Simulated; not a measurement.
# Charge state −1 of H_i (bond centre, by C) in SiC (F-43m), part 2 of 2

One charge state (−1) of a hydrogen interstitial in SiC (F-43m), run in a cell of 54 host atoms with 1 H put in.

Plane-wave PAW DFT, r2SCAN; relaxation and single points of a defect supercell at fixed charge in a uniform background.

So far. Step 2 (Relaxing the atoms, r2SCAN): Among the atoms that came to bonding distance: Si29–Si7 2.53 Å (from 3.08); Si29–Si19 2.53 Å (from 3.08); Si29–Si25 2.53 Å (from 3.08).

## Step 3: Single point

Level of this step: plane-wave PAW DFT, r2SCAN; single point of a charged defect supercell on the structure relaxed with r2SCAN.

This run also reports how far each state near the gap is spread.

The input, qm1.point/input.yaml:

```yaml
crystal:
  checkpoint: "../qm1.relax.run"
  host: checkpoint
total_charge: -1
basis:
  ecutwfc: 500
  xc_grid: 2
hamiltonian:
  xc: r2scan
kpoints:
  mp_grid: { grid: [2, 2, 2], shift: [0.5, 0.5, 0.5] }
scf:
  occupations: { method: fixed }
  max_iter: 60
output:
  forces: true
  eigenvalues: true
  charged_corrections:
    epsilon: 7.01
    static_epsilon: 10.34
    defect_position: [0.375, 0.375, 0.541667]
  eigenstates: { localisation: true }
  populations: true
  band_densities: [{ bands: [v1, v1] }, { bands: [c1, c1] }]
  write_density: true
  write_potential: true
  volumetric_format: npy
checkpoint:
  read: "../qm1.relax.run"
  write: "../qm1.point.run"
  compress: false
  write_wavefunctions: false
  write_every: 100000
```

The run is started by

```sh
> dft run input.yaml --threads 4 --pin off --max-ram 7536MiB --backend cpu --events-out ev --progress --plain --runs-dir out
```

Numbers of over 12 decimals in the logs are rounded to 6 here.

Output:

```text
[...]
crystal.checkpoint: the structure is that of <dir>, a `relax` run, at its step 9: its result, under r2scan at a charge of -1 e; 55 atoms read, 0 with a starting moment; crystal.structure_sha256 for this input is
[...]
Crystal: 55 atoms, lattice volume = 558.130 Å³
Basis set: ecut = 500 eV, 14163 PW (Γ), exchange–correlation on 144×144×144 points (8 copies of the dense FFT grid, shifted against one another)
Bands: 164, of which v1, the nominal top of the filled ones, is band 109 counted from 1 (108 counted from 0)
Symmetry: 1 space group operations
[...]
k-points: 4 of 8 (time reversal used)
[...]
SCF iter   1: F=—  HF=-24067.667006 eV  |F-HF|=—  |Δ(HF+E_count)|=         —  Δρ=6.41e-7  dr2=2.02e-9  dr2_τ=7.81e-11  ethr=2.93e-12  ⟨swp⟩=3.0  Hψ=1532  notcnv=0
[...]
SCF iter   2: F=-24067.667006 eV  HF=-24067.667006 eV  |F-HF|=5.57e-10  |Δ(HF+E_count)|=  8.95e-10  Δρ=4.07e-7  dr2=7.99e-10  dr2_τ=1.63e-11  ethr=1.00e-12  ⟨swp⟩=6.2  Hψ=2745  notcnv=0
SCF 1 converged in 2 iterations: F = -24067.667006 eV  dr2 = 7.99e-10
[...]
SCF converged after 2 iterations
Free energy (F): -24067.667006 eV
[...]
Internal energy: -24067.667006 eV  (E = F + TS)
E sigma→0 (E₀):  -24067.667006 eV
Fermi energy:    11.123108 eV
[...]
--- Forces (eV/Å), atoms counted from 1 ---
  atom   1  Si     0.00337304     0.00504586     0.00274823
  atom   2  C     -0.00437967    -0.00554981    -0.00521415
  [... 9 atoms left out ...]
  atom  12  C     -0.00389148     0.00570803    -0.00367880
  [... 11 atoms left out ...]
  atom  24  C      0.00547955    -0.00388579    -0.01225886
  [... 2 atoms left out ...]
  atom  27  Si    -0.00051832     0.00189156     0.00053715
  atom  28  C      0.00680080    -0.01192653    -0.00668282
  atom  29  Si     0.00272256     0.00401983     0.00092319
  atom  30  C      0.00787109    -0.00077063    -0.00592133
  [... 2 atoms left out ...]
  atom  33  Si     0.00059757     0.00204040     0.00043481
  [... 6 atoms left out ...]
  atom  40  C      0.00788362    -0.00668036    -0.00126097
  [... 4 atoms left out ...]
  atom  45  Si    -0.00153423     0.01385582     0.00122529
  [... 9 atoms left out ...]
  atom  55  H      0.00052376     0.00296428     0.00069253
  max |Σ_I F_I| component: 3.17e-3 eV/Å
--- Charged-cell corrections in eV (Makov–Payne, q = -1.000 e, ε = 7.010 of the electrons, 10.340 with the ions) ---
[...]
E_corr1          = +0.360301  (monopole, q²α_M/2εL)
  F Makov-Payne    = n/a  (the rows are of the electrons' constant alone; dft place-levels tells what screens the charge)
[...]
--- Band table (eV) ---
[...]
[... further k-points left out ...]
--- Löwdin populations: 55 sites ---
  site symbol       q [e]
     0     Si      2.9122
     1      C      5.0305
  [... 9 atoms left out ...]
    11      C      5.0378
  [... 11 atoms left out ...]
    23      C      5.0379
  [... 2 atoms left out ...]
    26     Si      2.8950
    27      C      4.9286
    28     Si      3.1597
    29      C      5.0392
  [... 2 atoms left out ...]
    32     Si      2.8951
  [... 6 atoms left out ...]
    39      C      5.0320
  [... 4 atoms left out ...]
    44     Si      2.8951
  [... 9 atoms left out ...]
    54      H      0.8687
  spilling = 0.011178 (of n_electrons = 218.000000)
--- Band densities, each state counted as filled ---
  window                                       electrons  max residual (eV)  cut levels
  bands: [v1, v1]                               2.000000             3.5e-9           0
  bands: [c1, c1]                               2.000000             1.3e-4           0
```

The job ended after 25 s (4 threads of Arm Neoverse V1, shared host; peak memory 2.4 GiB).

From eigenstates.tsv, first k-point; energies on the run's zero. The participation number counts the atoms that a state is spread over, of 55; bands count from 0.

```
spin  band  energy (eV)  occupation  participation  largest share on  share
both   103        8.571        2.00           41.5               C26   0.04
both   104        8.718        2.00           40.1               C44   0.05
both   105        8.726        2.00           39.5               C30   0.05
both   106        9.207        2.00           40.4               C52   0.04
both   107        9.226        2.00           40.2               C32   0.04
both   108       10.959        2.00           13.8              Si29   0.22
both   109       12.247        0.00           49.6               Si3   0.03
both   110       12.290        0.00           49.1              Si53   0.03
both   111       12.577        0.00           46.9               Si5   0.04
both   112       12.976        0.00           51.6               Si5   0.03
both   113       13.055        0.00           47.7              Si35   0.03
```

Under r2SCAN at the first k-point of a 2×2×2 shifted mesh, the highest filled state is spread over 14 of 55 atoms, and the lowest empty one, 1.29 eV above it, is spread over 50 of 55 atoms.

Löwdin populations of the atoms near the centre, and their excess over far atoms of the same element, which can also hold differences between inequivalent host sites (the log counts sites from 0):

```
atom  distance from the centre (Å)  electrons  excess
 H55                          0.11      0.869       -
 C28                          1.19      4.929  -0.107
Si29                          1.65      3.160   0.244
Si45                          2.42      2.895  -0.020
 C24                          2.42      5.038   0.002
 C30                          2.42      5.039   0.004
Si27                          2.43      2.895  -0.020
Si33                          2.43      2.895  -0.020
```

Smooth density of the highest filled band in the ac plane at fractional y = 0.375, through the centre, with atoms of Si and C and H within 0.45 Å of it.

Ten steps, logarithmic in the rise over the least value, from '0' (0.000 Å⁻³) to '9' (0.053 Å⁻³), each cell a mean:
```
41455553443333221101233235
63578886366521232101221357
86379998467753233201222357
88748998558864223322332235
68974787559974223332343213
25786455458852112343343211
44356666667633432223332223
55324678887533454212232113
44411467887532455300222212
12321246776532344201222221
22222223454322233212222222
33433222245422233334332222
34443332357764333344442222
23433333357875333223342111
13431012224554322101332000
22343210000000000001333222
43333332111222222112333344
54323333213333344312333344
44212233212333344311233333
23322222331233333311332222
45554322465223333223653134
67887542478731233213786325
66777653468863022103787524
54333334345664201102566433
```
Columns run along a (9.2 Å), rows up along c (9.2 Å). Atoms in or near the plane, at fractional coordinates: Si at (0.00, 0.00), C at (0.08, 0.09), Si at (0.00, 0.33), C at (0.08, 0.42), Si at (0.00, 0.67), C at (0.07, 0.75), Si at (0.33, 0.00), C at (0.42, 0.08), Si at (0.33, 0.33), C at (0.43, 0.38), C at (0.42, 0.75), Si at (0.67, 0.00), C at (0.75, 0.08), Si at (0.67, 0.33) and more.

Smooth density of the lowest empty band in the ac plane at fractional y = 0.375, through the centre, with atoms of Si and C and H within 0.45 Å of it.

Ten steps, logarithmic in the rise over the least value, from '_' (0.08 × 1e-2 Å⁻³) to '@' (2.18 × 1e-2 Å⁻³), each cell a mean:
```
++--==++++++++++**++++========------::==++++==::..++
**--++##%%%%##++++####**++======::..__::==++======**
##**--##@@@@@@##++##%%##++====--::......--======++**
##%%##++%%@@@@%%**##@@%%**======----++++==========++
**%%@@%%++##%%%%**##@@@@##==--======**####++====++==
==**%%%%##++++++++##@@@@**==========++******====++++
++++++********##########++++++++==--==++**++--::==++
++**++====**##%%%%%%##**====++++==::::==++++==----==
==++**++====**##%%%%##++----==++--....==++++++++++==
--==++++++====++******++------====::__==++++++****++
--..--==++==--::..--==----::----==--::::==++++**++++
======----======--++**==::::::----==++==::==++++++++
++++**++----==++++##%%##++--::::--==****==--==++++++
++******++::--++**##%%%%**==----::--++##**++--==++++
++++****++::__--++**####++==--::....--**##**++----==
========--::....--++******++--::::....--++++==------
========--====------==++++++==::..::..--========----
++++++++++++**++----==========----::::==++======++++
++++++++++******==::==++++==========::::==++++++++++
++++====++******++--==**++++++++++++++::--++++++++==
++****++==******++++++****++++++++****====++++++++++
**##%%%%##******++**##******++++++++****####**++++++
++##%%@@%%##**++====**##**++--------++**%%%%##++==++
++==++**********==::--++++==--::--::--++**##**==--==
```
Columns run along a (9.2 Å), rows up along c (9.2 Å). Atoms in or near the plane, at fractional coordinates: Si at (0.00, 0.00), C at (0.08, 0.09), Si at (0.00, 0.33), C at (0.08, 0.42), Si at (0.00, 0.67), C at (0.07, 0.75), Si at (0.33, 0.00), C at (0.42, 0.08), Si at (0.33, 0.33), C at (0.43, 0.38), C at (0.42, 0.75), Si at (0.67, 0.00), C at (0.75, 0.08), Si at (0.67, 0.33) and more.

Valence density in the ac plane at fractional y = 0.375, through the centre, with atoms of Si and C and H within 0.45 Å of it. It is the smooth field of the valence electrons, not physical close to the nuclei.

Ten even steps from '0' (0.1 e/Å³) to '9' (1.7 e/Å³), each cell a mean:
```
01211111012211221012211210
22110011222100011221100012
34211011244210001343100002
46532111356520001356310002
58864211358852101368741002
48986311358985311369974212
36776421235776421257875311
13443221122334320124444310
01211111111111111012211210
22100000121000011221100011
34210000265100001343100002
46531000169410001356310001
47863100148731001368741001
47996311247864211369974212
35787531246886421257875311
13444431024666431124444310
01211221012333221012211210
22110011111110111111100011
34310001243200001343100002
46531001256420001356410001
48863101258852101368741001
47986311258985211369974212
35776421246886421257885321
13343321024444320124444320
```
Columns run along a (9.2 Å), rows up along c (9.2 Å). Atoms in or near the plane, at fractional coordinates: Si at (0.00, 0.00), C at (0.08, 0.09), Si at (0.00, 0.33), C at (0.08, 0.42), Si at (0.00, 0.67), C at (0.07, 0.75), Si at (0.33, 0.00), C at (0.42, 0.08), Si at (0.33, 0.33), C at (0.43, 0.38), C at (0.42, 0.75), Si at (0.67, 0.00), C at (0.75, 0.08), Si at (0.67, 0.33) and more.

From the caveats of place-levels on the r2SCAN run of this state at a 2×2×2 shifted mesh, each cut to its opening words:

- charge −1: it parts from the run at its places by a charge that spreads by about 1.8 Å along one vector (1.3 Å or more is wide), by the spins about the atoms, where the [...]
- charge −1: a band-filling correction moves a carrier to the host's band edge, which changes its energy by -0.107 eV
- charge −1: its alignment with the host at atomic sites is doubtful: the mean over the far sites moves by +0.0516 eV from their farther parts to their nearer, more than [...]

## Step 4: Summary of results

* charge: −1
* total moment: none, the run has no spin polarisation
* energy gained in the first finished relaxation of this state as set up: 14.51 eV, from the start as set up
* largest displacement from the places given at the start: 0.70 Å
* neighbours of H55: C 1.08, Si 1.75, Si 2.35, Si 2.36, Si 2.36, C 2.50, C 2.50, C 2.51 Å
* highest filled state at the first k-point: spread over 14 of 55 atoms
* lowest empty state at the first k-point: 1.29 eV above it, spread over 50 of 55 atoms

In words: At charge −1 the cell relaxes by 14.51 eV from its start (a figure that depends in part on that start) in its first finished relaxation; after the last one (r2SCAN) atoms stand up to 0.70 Å from the places given at the start; at the first k-point the highest filled state is spread over 14 of 55 atoms and the lowest empty one lies 1.29 eV above it. place-levels (r2SCAN) holds charge −1 at 0 μB, and puts (0/−1) at 2.00 eV (with band filling) above the valence top, with a gap of 1.71 eV. The energy fell by 14.506 eV from the randomly displaced start; against the sites as typed, Si29 ends farthest off, by 0.70 Å, once the mean shift is taken out. Against a neutral run at the same places, place-levels reads the difference in charge as wide (1.81 Å where it is widest against the cell, wide from 1.31 Å); the carrier so read can be that of either run. Under r2SCAN at a 2×2×2 shifted mesh, the place-levels run that reads this state adds a band-filling term of -0.11 eV, which it does where it finds carriers beyond a band edge of the host. Keep in mind: r2SCAN makes the gap too small and tends to spread out bound carriers.

[Logs are printed without paths, hosts, clocks, repeated set-up lines and the standing remarks that a program may print on its own settings, such as how far it seeks lower states.]

[Hosts, paths, dates, database ids (printed as entryN), source tags and the programs' standing remarks are cut or masked in the printed files.]

[A defect's name tells the site on which it was built; relaxed atoms can leave that site.]

[For some hosts the program warned that the k-mesh of the response run may be too coarse for force constants and the static dielectric constant; such warnings are not shown here.]
